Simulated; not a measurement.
## Sb (R-3m, 2 atoms in the cell): energy less the reference against volume, fitted and tested on a withheld row

System: Sb (R-3m, 2 atoms in the cell), 2 Sb in the cell. From the study “Sb (R-3m, 2 atoms in the cell): zone-centre modes under pressure”.

Method: DFT LDA, scalar-relativistic, plane waves, PAW; PAW set soft_1. Settings shared by all rows: cutoff 420 eV, 12×12×12 k-mesh. Spin-orbit coupling is left out, which can matter for the heavy elements here. The PAW files were made for PBE; the program adapts parts of them to the functional of the run, but their partial waves stay those of PBE, an approximation that was not tested in this session. Only the zone centre was solved, so an instability at another wavevector cannot show here.

Each row is one cell with its response, relaxed at fixed volume as far as symmetry leaves anything free; energies are extrapolated to zero smearing, and E0 is that at rest; shape and atoms are relaxed in each cell where symmetry leaves them free; all runs use 12×12×12 k points and Methfessel-Paxton smearing of 0.2 eV.

The table, with one value held back:

```tsv
volume (Å³/atom)	energy less the reference (meV/atom)
26.276	52.39
26.86	32.00
27.444	17.25
28.028	7.36
28.612	1.78
28.904	0.44
29.196	0.00
29.78	?
30.364	6.12
30.948	13.20
```

**Question.** Fit the rows given and predict the energy less the reference at volume = 29.78 Å³/atom.

**Law.** Energy against volume follows the Birch–Murnaghan form, which is a polynomial in the Eulerian strain: third order, a cubic in t = (V/28.904)^(−2/3) − 1. In symbols, E = c0 + c1 t + c2 t² + c3 t³, with energy less the reference in meV/atom.

**Fit.** Least squares on 9 rows gives c0 = 0.45043, c1 = 129.951, c2 = 9647.41 and c3 = 6638.72.

```tsv
volume (Å³/atom)	t	computed	fit	computed − fit
26.276	0.065612	52.39	52.383	0.007
26.86	0.05011	32.00	32.022	-0.022
27.444	0.035159	17.25	17.234	0.016
28.028	0.020729	7.36	7.349	0.011
28.612	0.0067922	1.78	1.780	0.000
28.904	0	0.44	0.450	-0.010
29.196	-0.0066787	0.00	0.011	-0.011
30.364	-0.032318	6.12	6.103	0.017
30.948	-0.04453	13.20	13.208	-0.008
```

The slope vanishes at t = -0.006783, so the minimum lies at V = 28.904 × (1 + t)^(−3/2) = 29.2 Å³/atom. There B = V d²E/dV² = (4/9)(1 + t)² (d²E/dt²) / V = 45.8 GPa.

**Prediction.** At volume = 29.78 Å³/atom, t = -0.019708, so the law predicts 1.586 meV/atom. The computed value is 1.59 meV/atom, within one unit of its last digit of the prediction. The row lies between fitted rows, so this is an interpolation. The miss is of the size of the rounding of the printed values.

Measured cost of this study's runs, whether or not they are used above (LDA, Sb, 2 atoms, k-mesh 12×12×12, cutoff 420 eV), all on 4 threads of Intel Xeon Platinum 8375C at 2.90GHz (Ice Lake), shared host:

| run | runs | wall time |
| --- | --- | --- |
| cell relaxation | 11 | 7.5 to 14 s each |
| DFPT phonons | 10 | 23 to 26 s each |

[Logs are printed without paths, hosts, clocks, repeated set-up lines and the standing remarks that a program may print on its own settings, such as how far it seeks lower states.]

[Hosts, paths, dates, database ids (printed as entryN), source tags and the programs' standing remarks are cut or masked in the printed files.]
